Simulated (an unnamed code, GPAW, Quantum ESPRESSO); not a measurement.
# Monolayer T-SnS2: surface electronic structure, part 4 of 9

Aim: the bands that angle-resolved photoemission would see on monolayer T-SnS2, and the vacuum level. Spin–orbit coupling is left out of the bands unless a step names it.

unnamed code, Quantum ESPRESSO 7.5 and GPAW 26.7.0; DFT, LDA, plane-wave PAW, default files, scalar-relativistic (the session's first sound run).

So far, gap on the k-mesh (eV): step 2 (the crystal that the slab is cut from) 1.23.

## (6) The same cell in Quantum ESPRESSO

This step: DFT, LDA, plane waves, ultrasoft GBRV pseudopotentials, scalar-relativistic (Quantum ESPRESSO 7.5).

The main run's cell is run in Quantum ESPRESSO, with other potentials, to see which digits hang on the program.

scf.in reads:

```
&control
  calculation = 'scf'
  prefix = 'pes'
  outdir = './tmp'
  pseudo_dir = './pp'
  tprnfor = .true.
/
&system
  ibrav = 0
  nat = 3
  ntyp = 2
  ecutwfc = 40.0
  ecutrho = 200.0
  occupations = 'smearing'
  nbnd = 21
  smearing = 'fd'
  degauss = 0.00147
/
&electrons
  conv_thr = 3e-09
  mixing_beta = 0.3
  electron_maxstep = 120
  mixing_mode = 'local-TF'
/
ATOMIC_SPECIES
S 32.0600 s_lda_v1.4.uspp.F.UPF
Sn 118.7100 sn_lda_v1.4.uspp.F.UPF
CELL_PARAMETERS angstrom
 3.675846880 0.000000000 0.000000000
 -1.837923440 3.183376779 0.000000000
 0.000000000 0.000000000 17.922064281
ATOMIC_POSITIONS crystal
S 0.666666667 0.333333333 0.580252638
Sn 0.333333333 0.666666667 0.500000000
S 0.000000000 0.000000000 0.419747362
K_POINTS automatic
12 12 1 0 0 0
```

On the command line:

```bash
> OMP_NUM_THREADS=1 mpirun -n 8 pw.x -nk 8 -in scf.in > scf.out
```

What it wrote:

```text
Program PWSCF v.7.5 starts

     This program is part of the open-source Quantum ESPRESSO suite
     for quantum simulation of materials; please cite
         "P. Giannozzi et al., J. Phys.:Condens. Matter 21 395502 (2009);
         "P. Giannozzi et al., J. Phys.:Condens. Matter 29 465901 (2017);
         "P. Giannozzi et al., J. Chem. Phys. 152 154105 (2020);
          URL
     in publications or presentations arising from this work. More details at

     Parallel version (MPI & OpenMP), running on       8 processor cores
     Number of MPI processes:                 8
     Threads/MPI process:                     1

     MPI processes distributed on     1 nodes
     379082 MiB available memory on the printing compute node when the environment starts

     Current dimensions of program PWSCF are:
     Max number of different atomic species (ntypx) = 10
     Max number of k-points (npk) =  40000
     Max angular momentum in pseudopotentials (lmaxx) =  4
     Message from routine setup:
     using ibrav=0 with symmetry is DISCOURAGED, use correct ibrav instead

     K-points division:     npool     =       8
     Subspace diagonalization in iterative solution of the eigenvalue problem:
     a serial algorithm will be used

     G-vector sticks info
     --------------------
     sticks:   dense  smooth     PW     G-vecs:    dense   smooth      PW
     Sum         673     517    163                67689    48185    7989

     Using Slab Decomposition

     bravais-lattice index     =            0
     lattice parameter (alat)  =       6.9463  a.u.
     unit-cell volume          =    1415.2400 (a.u.)^3
     number of atoms/cell      =            3
     number of atomic types    =            2
     number of electrons       =        26.00
     number of Kohn-Sham states=           21
     kinetic-energy cutoff     =      40.0000  Ry
     charge density cutoff     =     200.0000  Ry
     scf convergence threshold =      3.0E-09
     mixing beta               =       0.3000
     number of iterations used =            8  local-TF  mixing
     Exchange-correlation=  SLA  PZ   NOGX NOGC
                           (   1   1   0   0   0   0   0)

     celldm(1)=   6.946344  celldm(2)=   0.000000  celldm(3)=   0.000000
     celldm(4)=   0.000000  celldm(5)=   0.000000  celldm(6)=   0.000000

     crystal axes: (cart. coord. in units of alat)
               a(1) = (   1.000000   0.000000   0.000000 )
               a(2) = (  -0.500000   0.866025   0.000000 )
               a(3) = (   0.000000   0.000000   4.875629 )

     reciprocal axes: (cart. coord. in units 2 pi/alat)
               b(1) = (  1.000000  0.577350 -0.000000 )
               b(2) = (  0.000000  1.154701  0.000000 )
               b(3) = (  0.000000 -0.000000  0.205102 )

     PseudoPot. # 1 for S  read from file:
     ./pp/s_lda_v1.4.uspp.F.UPF
     Pseudo is Ultrasoft + core correction, Zval =  6.0
     Generated by new atomic code, or converted to UPF format
     Using radial grid of  907 points,  6 beta functions with:
                l(1) =   0
                l(2) =   0
                l(3) =   1
                l(4) =   1
                l(5) =   2
                l(6) =   2
     Q(r) pseudized with  8 coefficients,  rinner =    1.300   1.300   1.300
                                                       1.300   1.300

     PseudoPot. # 2 for Sn read from file:
     ./pp/sn_lda_v1.4.uspp.F.UPF
     Pseudo is Ultrasoft + core correction, Zval = 14.0
     Generated by new atomic code, or converted to UPF format
     Using radial grid of  891 points,  6 beta functions with:
                l(1) =   0
                l(2) =   0
                l(3) =   1
                l(4) =   1
                l(5) =   2
                l(6) =   2
     Q(r) pseudized with  8 coefficients,  rinner =    1.350   1.350   1.350
                                                       1.350   1.350

     atomic species   valence    mass     pseudopotential
     S                 6.00    32.06000     S ( 1.00)
     Sn               14.00   118.71000     Sn( 1.00)

     12 Sym. Ops., with inversion, found ( 6 have fractional translation)

   Cartesian axes

     site n.     atom                  positions (alat units)
         1        S      tau(   1) = (   0.5000000   0.2886751   2.8290964  )
         2        Sn     tau(   2) = (  -0.0000000   0.5773503   2.4378143  )
         3        S      tau(   3) = (   0.0000000   0.0000000   2.0465323  )

     number of k points=    19  Fermi-Dirac smearing, width (Ry)=  0.0015
                       cart. coord. in units 2pi/alat
        k(    1) = (   0.0000000   0.0000000   0.0000000), wk =   0.0138889
        k(    2) = (   0.0000000   0.0962250   0.0000000), wk =   0.0833333
        k(    3) = (   0.0000000   0.1924501   0.0000000), wk =   0.0833333
        k(    4) = (   0.0000000   0.2886751   0.0000000), wk =   0.0833333
        k(    5) = (   0.0000000   0.3849002   0.0000000), wk =   0.0833333
        k(    6) = (   0.0000000   0.4811252   0.0000000), wk =   0.0833333
        k(    7) = (   0.0000000  -0.5773503   0.0000000), wk =   0.0416667
        k(    8) = (   0.0833333   0.1443376   0.0000000), wk =   0.0833333
        k(    9) = (   0.0833333   0.2405626   0.0000000), wk =   0.1666667
        k(   10) = (   0.0833333   0.3367877   0.0000000), wk =   0.1666667
        k(   11) = (   0.0833333   0.4330127   0.0000000), wk =   0.1666667
        k(   12) = (   0.0833333   0.5292377   0.0000000), wk =   0.1666667
        k(   13) = (   0.1666667   0.2886751   0.0000000), wk =   0.0833333
        k(   14) = (   0.1666667   0.3849002   0.0000000), wk =   0.1666667
        k(   15) = (   0.1666667   0.4811252   0.0000000), wk =   0.1666667
        k(   16) = (   0.1666667   0.5773503   0.0000000), wk =   0.0833333
        k(   17) = (   0.2500000   0.4330127   0.0000000), wk =   0.0833333
        k(   18) = (   0.2500000   0.5292377   0.0000000), wk =   0.1666667
        k(   19) = (   0.3333333   0.5773503   0.0000000), wk =   0.0277778

     Dense  grid:    67689 G-vectors     FFT dimensions: (  36,  36, 160)

     Smooth grid:    48185 G-vectors     FFT dimensions: (  27,  27, 144)

     Initial potential from superposition of free atoms

     starting charge      24.9999, renormalised to      26.0000

     negative rho (up, down):  1.723E-04 0.000E+00
     Starting wfcs are   17 randomized atomic wfcs +    4 random wfcs

[...]
Davidson diagonalization with overlap
     ethr =  6.25E-07,  avg # of iterations =  1.7

     negative rho (up, down):  2.692E-03 0.000E+00

     total energy              =    -207.15074283 Ry
     estimated scf accuracy    <       0.00005742 Ry

     iteration #  9     ecut=    40.00 Ry     beta= 0.30
     Davidson diagonalization with overlap
     ethr =  2.21E-07,  avg # of iterations =  8.8

     negative rho (up, down):  1.617E-03 0.000E+00

     total energy              =    -207.15072770 Ry
     estimated scf accuracy    <       0.00001874 Ry

     iteration # 10     ecut=    40.00 Ry     beta= 0.30
     Davidson diagonalization with overlap
     ethr =  7.21E-08,  avg # of iterations =  7.3

     negative rho (up, down):  2.241E-04 0.000E+00

     total energy              =    -207.15070848 Ry
     estimated scf accuracy    <       0.00001797 Ry

     iteration # 11     ecut=    40.00 Ry     beta= 0.30
     Davidson diagonalization with overlap
     ethr =  6.91E-08,  avg # of iterations =  8.4

     negative rho (up, down):  1.442E-04 0.000E+00

     total energy              =    -207.15071051 Ry
     estimated scf accuracy    <       0.00000083 Ry

     iteration # 12     ecut=    40.00 Ry     beta= 0.30
     Davidson diagonalization with overlap
     ethr =  3.21E-09,  avg # of iterations =  4.4

     negative rho (up, down):  5.354E-05 0.000E+00

     total energy              =    -207.15071060 Ry
     estimated scf accuracy    <       0.00000045 Ry

     iteration # 13     ecut=    40.00 Ry     beta= 0.30
     Davidson diagonalization with overlap
     ethr =  1.73E-09,  avg # of iterations =  4.1

     negative rho (up, down):  4.767E-05 0.000E+00

     total energy              =    -207.15071069 Ry
     estimated scf accuracy    <       0.00000007 Ry

     iteration # 14     ecut=    40.00 Ry     beta= 0.30
     Davidson diagonalization with overlap
     ethr =  2.60E-10,  avg # of iterations =  2.2

     negative rho (up, down):  4.509E-05 0.000E+00

     End of self-consistent calculation

          k = 0.0000 0.0000 0.0000 (  5955 PWs)   bands (ev):

   -23.4174 -23.4174 -23.3713 -23.3439 -23.3439 -16.2795 -14.3626  -7.5580
    -3.4794  -3.3247  -3.3247  -2.9042  -2.9042  -0.4817   0.8193   2.5008
     2.5008   3.7489   3.8819   4.7621   5.9742

          k = 0.0000 0.0962 0.0000 (  5978 PWs)   bands (ev):

   -23.4220 -23.4135 -23.3681 -23.3465 -23.3434 -16.2019 -14.3058  -7.5866
    -3.9337  -3.5701  -3.4473  -3.1913  -2.8174  -0.1463   1.2343   2.3817
     2.6849   3.9084   3.9396   4.9052   5.7573

          k = 0.0000 0.1925 0.0000 (  5980 PWs)   bands (ev):

   -23.4358 -23.4040 -23.3610 -23.3506 -23.3408 -15.9724 -14.1489  -7.7335
    -4.9781  -4.0146  -3.8700  -3.3544  -2.7774   0.1120   1.7233   2.7976
     3.1335   4.0325   4.3349   5.1800   5.3198

          k = 0.0000 0.2887 0.0000 (  6026 PWs)   bands (ev):

   -23.4562 -23.3945 -23.3650 -23.3411 -23.3337 -15.6046 -13.9357  -8.1510
    -5.8711  -4.4652  -4.4628  -3.2527  -2.8271  -0.2448   2.0330   3.4351
     3.5935   4.2633   4.8837   5.0331   5.7465

          k = 0.0000 0.3849 0.0000 (  6044 PWs)   bands (ev):

   -23.4774 -23.3893 -23.3725 -23.3273 -23.3222 -15.1321 -13.7490  -8.8145
    -6.5181  -4.8295  -4.7421  -3.1773  -2.9098  -0.7509   2.0729   3.4717
     3.8542   4.4362   5.1207   5.7465   6.2869

          k = 0.0000 0.4811 0.0000 (  6058 PWs)   bands (ev):

   -23.4931 -23.3876 -23.3779 -23.3169 -23.3115 -14.6365 -13.6998  -9.3979
    -6.9722  -5.0663  -4.7487  -3.1620  -2.9776  -1.1235   1.9654   3.4488
     3.9320   4.0529   5.9194   6.5499   7.1026

          k = 0.0000-0.5774 0.0000 (  6042 PWs)   bands (ev):

   -23.4989 -23.3874 -23.3799 -23.3131 -23.3072 -14.3588 -13.7638  -9.6224
    -7.1453  -5.1479  -4.7107  -3.1729  -3.0031  -1.2568   1.9088   3.5642
     3.7499   3.9418   6.7916   6.9216   7.2111

          k = 0.0833 0.1443 0.0000 (  6013 PWs)   bands (ev):

   -23.4302 -23.4082 -23.3621 -23.3508 -23.3416 -16.0482 -14.1988  -7.6730
    -4.4904  -4.3731  -3.3908  -3.1953  -3.0086   0.1463   1.7681   2.3578
     3.0692   4.0408   4.1828   5.1600   5.3573

          k = 0.0833 0.2406 0.0000 (  6029 PWs)   bands (ev):

[...]
3.4388   4.2578   4.6537   5.0800   5.5882

          k = 0.0833 0.3368 0.0000 (  6049 PWs)   bands (ev):

[...]
3.6072   4.4352   5.0525   5.4573   5.9832

          k = 0.0833 0.4330 0.0000 (  6054 PWs)   bands (ev):

[...]
3.7528   4.3295   5.5738   6.2227   6.6825

          k = 0.0833 0.5292 0.0000 (  6053 PWs)   bands (ev):

[...]
3.7257   3.9637   6.4301   6.9882   7.2971

          k = 0.1667 0.2887 0.0000 (  6057 PWs)   bands (ev):

[...]
3.5667   4.4073   5.0555   5.4332   5.5875

          k = 0.1667 0.3849 0.0000 (  6073 PWs)   bands (ev):

[...]
3.9173   4.4892   5.3396   5.8436   6.0587

          k = 0.1667 0.4811 0.0000 (  6070 PWs)   bands (ev):

[...]
4.0193   4.3210   6.0660   6.5955   6.7581

          k = 0.1667 0.5774 0.0000 (  6067 PWs)   bands (ev):

   -23.4804 -23.4054 -23.3678 -23.3183 -23.3154 -14.1903 -13.7149  -9.7221
    -6.8995  -5.9257  -5.0671  -3.4307  -3.1201  -0.4204   3.0635   3.4889
     3.9659   4.1406   6.7697   6.8141   7.3263

          k = 0.2500 0.4330 0.0000 (  6071 PWs)   bands (ev):

   -23.4664 -23.4137 -23.3576 -23.3390 -23.3112 -14.4884 -13.6122  -9.4656
    -6.6842  -5.9978  -5.0924  -3.7026  -2.9817  -0.0055   3.0016   3.8224
     4.1725   5.1288   5.1332   6.1384   6.6130

          k = 0.2500 0.5292 0.0000 (  6055 PWs)   bands (ev):

   -23.4629 -23.4226 -23.3547 -23.3317 -23.3160 -14.0940 -13.6755  -9.7947
    -6.6468  -6.2341  -5.5146  -3.5107  -3.1239  -0.0640   3.2907   3.6640
     4.4175   4.9506   6.1376   6.5419   6.7556

          k = 0.3333 0.5774 0.0000 (  6057 PWs)   bands (ev):

   -23.4433 -23.4433 -23.3408 -23.3408 -23.3197 -13.8172 -13.8172  -9.9132
    -6.3813  -6.3813  -5.9484  -3.3109  -3.3109  -0.0070   3.5356   3.5356
     4.7667   5.5574   6.2333   6.2333   6.5831

     the Fermi energy is    -2.2316 ev

!    total energy              =    -207.15071071 Ry
     estimated scf accuracy    <          2.8E-09 Ry
     smearing contrib. (-TS)   =      -0.00000000 Ry
     internal energy E=F+TS    =    -207.15071071 Ry

     The total energy is F=E-TS. E is the sum of the following terms:
     one-electron contribution =    -764.26100648 Ry
     hartree contribution      =     388.55371720 Ry
     xc contribution           =     -59.27425478 Ry
     ewald contribution        =     227.83083335 Ry

     convergence has been achieved in  14 iterations

     negative rho (up, down):  4.509E-05 0.000E+00

     Forces acting on atoms (cartesian axes, Ry/au):

     atom    1 type  1   force =    -0.00000000   -0.00000000    0.00374041
     atom    2 type  2   force =     0.00000000   -0.00000000    0.00000000
     atom    3 type  1   force =    -0.00000000    0.00000000   -0.00374041

     Total force =     0.005290     Total SCF correction =     0.000031

     XML data file, charge density, pseudopotentials, collected wavefunctions

     Called by init_run:

     Called by electrons:

     Called by c_bands:

     Called by *egterg:

     Called by h_psi:

     General routines

     Parallel routines

=------------------------------------------------------------------------------=
   JOB DONE.
=------------------------------------------------------------------------------=
```

Numbers from this step:

| Property | Result |
| --- | --- |
| free energy | -2818.4290 eV |
| Fermi energy | -2.232 eV |
| gap on the k-mesh | 1.521 eV |

## (7) Quantum ESPRESSO: planar potential

pp.x writes the bare plus Hartree potential and average.x takes its planar mean, whose flat part in the vacuum is the vacuum level.

pp.in reads:

```
&inputpp
  prefix = 'pes'
  outdir = './tmp'
  filplot = 'v.dat'
  plot_num = 11
/
```

average.in reads:

```
1
v.dat
1.0
400
3
3.779
```

On the command line:

```bash
> OMP_NUM_THREADS=1 pp.x -in pp.in > pp.out
> OMP_NUM_THREADS=1 average.x < average.in > average.out
```

What it wrote:

```text
[banner, memory and clock lines left out]
Program POST-PROC v.7.5 starts

          URL

     ./tmp/pes.save/

     IMPORTANT: XC functional enforced from input :
     Exchange-correlation= PZ
                           (   1   1   0   0   0   0   0)
     Any further DFT definition will be discarded
     Please, verify this is what you really want

     G-vector sticks info

     negative rho (up, down):  4.509E-05 0.000E+00

     Calling punch_plot, plot_num =  11
     Writing data to file  v.dat
     Message from routine chdens:
     namelist plot not found or invalid, exiting
```

This step gave:

| Item | Value |
| --- | --- |
| ionisation potential, upper face | 7.029 eV |
| upper vacuum level less the lowest empty level (Kohn–Sham affinity) | 5.509 eV |
| ionisation potential, lower face | 7.029 eV |

From the valence-band maximum. Planar mean, electrostatic potential against z:

z (Å), planar mean, electrostatic potential (eV) and a bar from the least value:
```
      0.0        7.0 ##############################
      0.5        7.0 ##############################
      1.0        7.0 ##############################
      1.5        7.0 ##############################
      2.0        7.0 ##############################
      2.5        7.0 ##############################
      3.0        7.0 ##############################
      3.5        7.0 ##############################
      4.0        7.0 ##############################
      4.5        7.0 ##############################
      5.0        7.0 ##############################
      5.5        7.0 ##############################
      6.0        6.7 #############################
      6.5        5.4 ###########################
      7.0       -0.4 ##################
      7.5       -8.5 #####
      8.0       -5.4 ##########
      8.5       -8.0 ######
      9.0      -11.8 
      9.5       -7.0 ########
     10.0       -6.1 #########
     10.5       -7.9 ######
     11.0        1.0 ####################
     11.5        5.7 ############################
     12.0        6.8 ##############################
     12.5        7.0 ##############################
     13.0        7.0 ##############################
     13.5        7.0 ##############################
     14.0        7.0 ##############################
     14.5        7.0 ##############################
     15.0        7.0 ##############################
     15.5        7.0 ##############################
     16.0        7.0 ##############################
     16.5        7.0 ##############################
     17.0        7.0 ##############################
     17.5        7.0 ##############################
```

(Continued in part 5 of 9.)

[Logs are printed without paths, hosts, clocks, repeated set-up lines and the standing remarks that a program may print on its own settings, such as how far it seeks lower states.]

[Hosts, paths, dates, database ids (printed as entryN), source tags and the programs' standing remarks are cut or masked in the printed files.]

[Maps of the electrostatic potential energy from the unnamed code leave out the sawtooth potential of an applied field or a dipole correction, so their vacuum need not be flat; work functions include it.]
